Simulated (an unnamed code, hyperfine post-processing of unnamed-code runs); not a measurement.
# Muon sites in LaSF, part 2 of 2

Wanted: stable muon positions in LaSF, their energies and their couplings to electrons and nuclei. The muon is a hydrogen atom in the runs.

unnamed code; PBE.

So far. Step 3 (Start at (-0.002, -0.005, 0.503), neutral cell): Nearest to the muon at the end: S 1.51 Å, La 2.40 Å, La 2.40 Å, S 2.67 Å, F 2.74 Å, S 2.78 Å. The cell's moment is 0.00 μB: the start moment was lost and the run ended unpolarised, so it gives no muonium coupling; whether a polarised solution lies lower at this site wasn't tested. Step 4 (Start at (-0.040, 0.208, 0.441), cell charge +1): Nearest to the muon at the end: S 1.50 Å, S 1.82 Å, La 2.49 Å, La 2.53 Å, S 3.32 Å, S 3.32 Å.

## Step 5: Start at (-0.104, 0.145, 0.508), neutral cell

Level of this step: DFT, PBE, plane-wave PAW, PAW set soft_1, collinear spin, scalar-relativistic (unnamed code).

The electron is added to the relaxed positive state, to see whether it binds there.

input.yaml

```yaml
crystal:
  lattice:
    - [0.0, -8.0876, 0.0]
    - [-8.0876, 0.0, 0.0]
    - [4.0438, 4.0438, -7.0041]
  atoms:
    - { symbol: La, position: [0.8625166666, 0.1124509882, 0.2077163015] }
    - { symbol: La, position: [0.3718898105, 0.1216341908, 0.2324489061] }
    - { symbol: La, position: [0.8717017171, 0.6218248613, 0.2324518129] }
    - { symbol: La, position: [0.3673608245, 0.6172947692, 0.2292075109] }
    - { symbol: La, position: [0.3869221413, 0.1337667445, 0.7648859509] }
    - { symbol: La, position: [0.8904774694, 0.1404117151, 0.7834448978] }
    - { symbol: La, position: [0.3898401823, 0.6397740023, 0.7647621232] }
    - { symbol: La, position: [0.8838337089, 0.6368561857, 0.7648879224] }
    - { symbol: S, position: [0.0653476679, 0.3152824338, 0.6413009919] }
    - { symbol: S, position: [0.5785305942, 0.3271493908, 0.6484507074] }
    - { symbol: S, position: [0.0772168015, 0.8284647113, 0.6484528855] }
    - { symbol: S, position: [0.5780624085, 0.8279957281, 0.6475218165] }
    - { symbol: S, position: [0.1773294434, 0.930030664, 0.3473649632] }
    - { symbol: S, position: [0.6908362533, 0.940770844, 0.35552939] }
    - { symbol: S, position: [0.177079992, 0.4270127083, 0.3474687843] }
    - { symbol: S, position: [0.6800967031, 0.4272630816, 0.3473669214] }
    - { symbol: F, position: [0.2529394418, 0.2546659454, -0.0011454987] }
    - { symbol: F, position: [0.7507172117, 0.2540875461, -0.0031413075] }
    - { symbol: F, position: [0.2543703751, 0.7451835104, -0.0062342738] }
    - { symbol: F, position: [0.750599815, 0.7525982453, -0.0047155924] }
    - { symbol: F, position: [0.4952522151, 0.5043043652, -0.0062332523] }
    - { symbol: F, position: [0.0047319471, 0.5028747088, -0.0011425993] }
    - { symbol: F, position: [0.502663194, 0.0005337237, -0.0047180204] }
    - { symbol: F, position: [0.0041522263, 0.000651342, -0.0031418798] }
    - { symbol: H, position: [-0.1044888108, 0.1454475942, 0.5077805382], spin: 0.8 }
magnetization:
  spin_polarized: true
kpoints:
  mp_grid: { grid: [2, 2, 2] }
scf:
  lower_state_search: "off"
  occupations: { method: fermi_dirac, width: 0.02 }
hamiltonian:
  xc: pbe
  pseudopotentials: { kind: paw, paw: { folder: soft_1 } }
output:
  forces: true
# [... lines on directions and stored grids left out ...]
relax:
  f_tol: 0.03
  max_steps: 35
```

Launch:

```
> dft run input.yaml --threads 4 --pin off --max-ram 8192MiB --backend cpu --events-out ev --progress --plain --runs-dir out
```

Numbers of over 12 decimals in the logs are rounded to 6 here.

Output:

```text
Warning: the atoms were moved onto the symmetric positions of the space group found under crystal.symmetry.tolerance 1.0e-5 (fractional; no operation is sought that the atoms, as they stand in a round, miss by more than twice it, and no atom is moved by as much as it), and the run uses the moved positions. Before a round's move an operation carried an atom to 2.75e-5 Å from where it should land, the largest such dist [...]
[...]
Crystal: 25 atoms, lattice volume = 458.133 Å³
Basis set: ecut = 420 eV, 8963 PW (Γ), exchange–correlation on 120×120×128 points (8 copies of the dense FFT grid, shifted against one another)
Bands: 122, of which v1, the nominal top of the filled ones, is band 97 counted from 1 (96 counted from 0)
Symmetry: 2 space group operations
[...]
k-points: 6 of 8
[...]
Starting moments: Σ|m| = 0.8 μB on 1 of 25 sites
[...]
- { symbol: La, position: [0.881242, 0.635330, 0.761600] }
    - { symbol: S, position: [0.066290, 0.316224, 0.641936] }
    - { symbol: S, position: [0.578709, 0.327421, 0.649351] }
    - { symbol: S, position: [0.077487, 0.828643, 0.649351] }
    - { symbol: S, position: [0.578419, 0.828353, 0.648327] }
    - { symbol: S, position: [0.176846, 0.929677, 0.346326] }
    - { symbol: S, position: [0.689961, 0.939895, 0.354952] }
    - { symbol: S, position: [0.176503, 0.426437, 0.346427] }
    - { symbol: S, position: [0.679743, 0.426780, 0.346326] }
    - { symbol: F, position: [0.252522, 0.254278, -0.00177665] }
    - { symbol: F, position: [0.750798, 0.253829, -0.00305494] }
    - { symbol: F, position: [0.254231, 0.745126, -0.00613679] }
    - { symbol: F, position: [0.750832, 0.752978, -0.00410213] }
    - { symbol: F, position: [0.495192, 0.504165, -0.00613679] }
    - { symbol: F, position: [0.00434428, 0.502456, -0.00177665] }
    - { symbol: F, position: [0.503044, 0.00076557, -0.00410213] }
    - { symbol: F, position: [0.00389486, 0.000731657, -0.00305494] }
    - { symbol: H, position: [-0.102065, 0.147869, 0.509851] }
[key lines of the parts left out:]
SCF converged after 8 iterations
Magnetization: -0.0002 μB (96.4999 up, 96.5001 down)
Free energy (F): -63752.322572 eV
Fermi energy:    11.744731 eV
```

It took 97 s on 4 threads of Arm Neoverse V1, shared host; peak memory 1.8 GiB; 6.3 min of CPU time.

Step by step:

```csv
step,energy less that of the first step (eV),largest force component (eV/Å)
1,0.0000,0.3467
2,0.1528,0.8484
3,-0.0314,0.0304
4,-0.0319,0.0111
```

Relaxation step 2 was tried and not accepted.

Forces are held to the 2 operations that the run works with; a distortion that breaks them can't arise in this run.

The atoms that moved most (Å):

```csv
atom,dx,dy,dz,length
La6,0.006,0.006,0.029,0.030
La7,0.001,0.001,0.025,0.025
La8,-0.001,0.008,0.023,0.024
La5,0.008,-0.001,0.023,0.024
La1,-0.002,-0.002,-0.024,0.024
La4,-0.005,-0.005,-0.021,0.022
H25,-0.011,-0.011,-0.015,0.021
La2,-0.004,0.000,-0.021,0.021
```

The relaxed structure:

```xyz
25
Lattice="0.0000 -8.0876 0.0000 -8.0876 0.0000 0.0000 4.0438 4.0438 -7.0041" Properties=species:S:1:pos:R:3 pbc="T T T"
La   -0.0718   -6.1381   -1.4786
La   -0.0479   -2.0679   -1.6488
La   -4.0893   -6.1141   -1.6488
La   -4.0703   -2.0489   -1.6266
La    2.0189   -0.0372   -5.3343
La    2.0387   -4.0276   -5.4583
La   -2.0804   -0.0590   -5.3317
La   -2.0585   -4.0474   -5.3343
S     0.0384    2.0597   -4.4962
S    -0.0222   -2.0545   -4.5481
S    -4.0759    1.9992   -4.5481
S    -4.0777   -2.0563   -4.5409
S    -6.1184   -0.0298   -2.4257
S    -6.1661   -4.1448   -2.4861
S    -2.0480   -0.0266   -2.4264
S    -2.0512   -4.0970   -2.4257
F    -2.0637   -2.0495    0.0124
F    -2.0652   -6.0845    0.0214
F    -6.0511   -2.0809    0.0430
F    -6.1064   -6.0890    0.0287
F    -4.1023   -4.0297    0.0430
F    -4.0708   -0.0423    0.0124
F    -0.0228   -4.0850    0.0287
F    -0.0183   -0.0439    0.0214
H     0.8658    2.8872   -3.5711
```

Nearest to the muon at the end: S 1.49 Å, S 1.85 Å, La 2.48 Å, La 2.51 Å, S 3.32 Å, S 3.32 Å. The cell's moment is 0.00 μB: the start moment was lost and the run ended unpolarised, so it gives no muonium coupling; whether a polarised solution lies lower at this site wasn't tested.

## Step 6: The sites together

```csv
start,cell charge,energy above the lowest of this charge (eV),nearest atoms (Å),A_iso (MHz),Δ (μs⁻¹)
1,+1,0.00,"S 1.50, S 1.83",-,0.139
1,0,0.00,"S 1.51, La 2.40",-,-
2,+1,0.00,"S 1.50, S 1.82",-,0.139
2,0,0.09,"S 1.49, S 1.85",-,-
```

## Step 7: Summary of results

```
lowest site found, positive muon : S 1.50, S 1.83 Å; Δ 0.139 μs⁻¹
lowest site found, neutral cell  : S 1.51, La 2.40 Å; no coupling read
```

What this shows: The positive muon sits between S and S, at 1.50 and 1.83 Å. In zero field the polarisation of the positive muon would relax on a scale of 1/Δ = 7.2 μs. Two starts end with the same nearest neighbours, probably on sites alike in the crystal; the cell's shape and the force tolerance can still part their energies a little. Only a few starting points were tried, so a lower site may exist. The muon is held at rest: its zero-point motion, several tenths of an eV, can reorder sites and changes contact couplings. A charged cell sits in a uniform background, and the muon's images lie only 8.1 Å apart, which can shift site energies by tenths of an eV. Semilocal functionals tend to spread the electron of a neutral centre too far.

[Logs are printed without paths, hosts, clocks, repeated set-up lines and the standing remarks that a program may print on its own settings, such as how far it seeks lower states.]

[Hosts, paths, dates, database ids (printed as entryN), source tags and the programs' standing remarks are cut or masked in the printed files.]
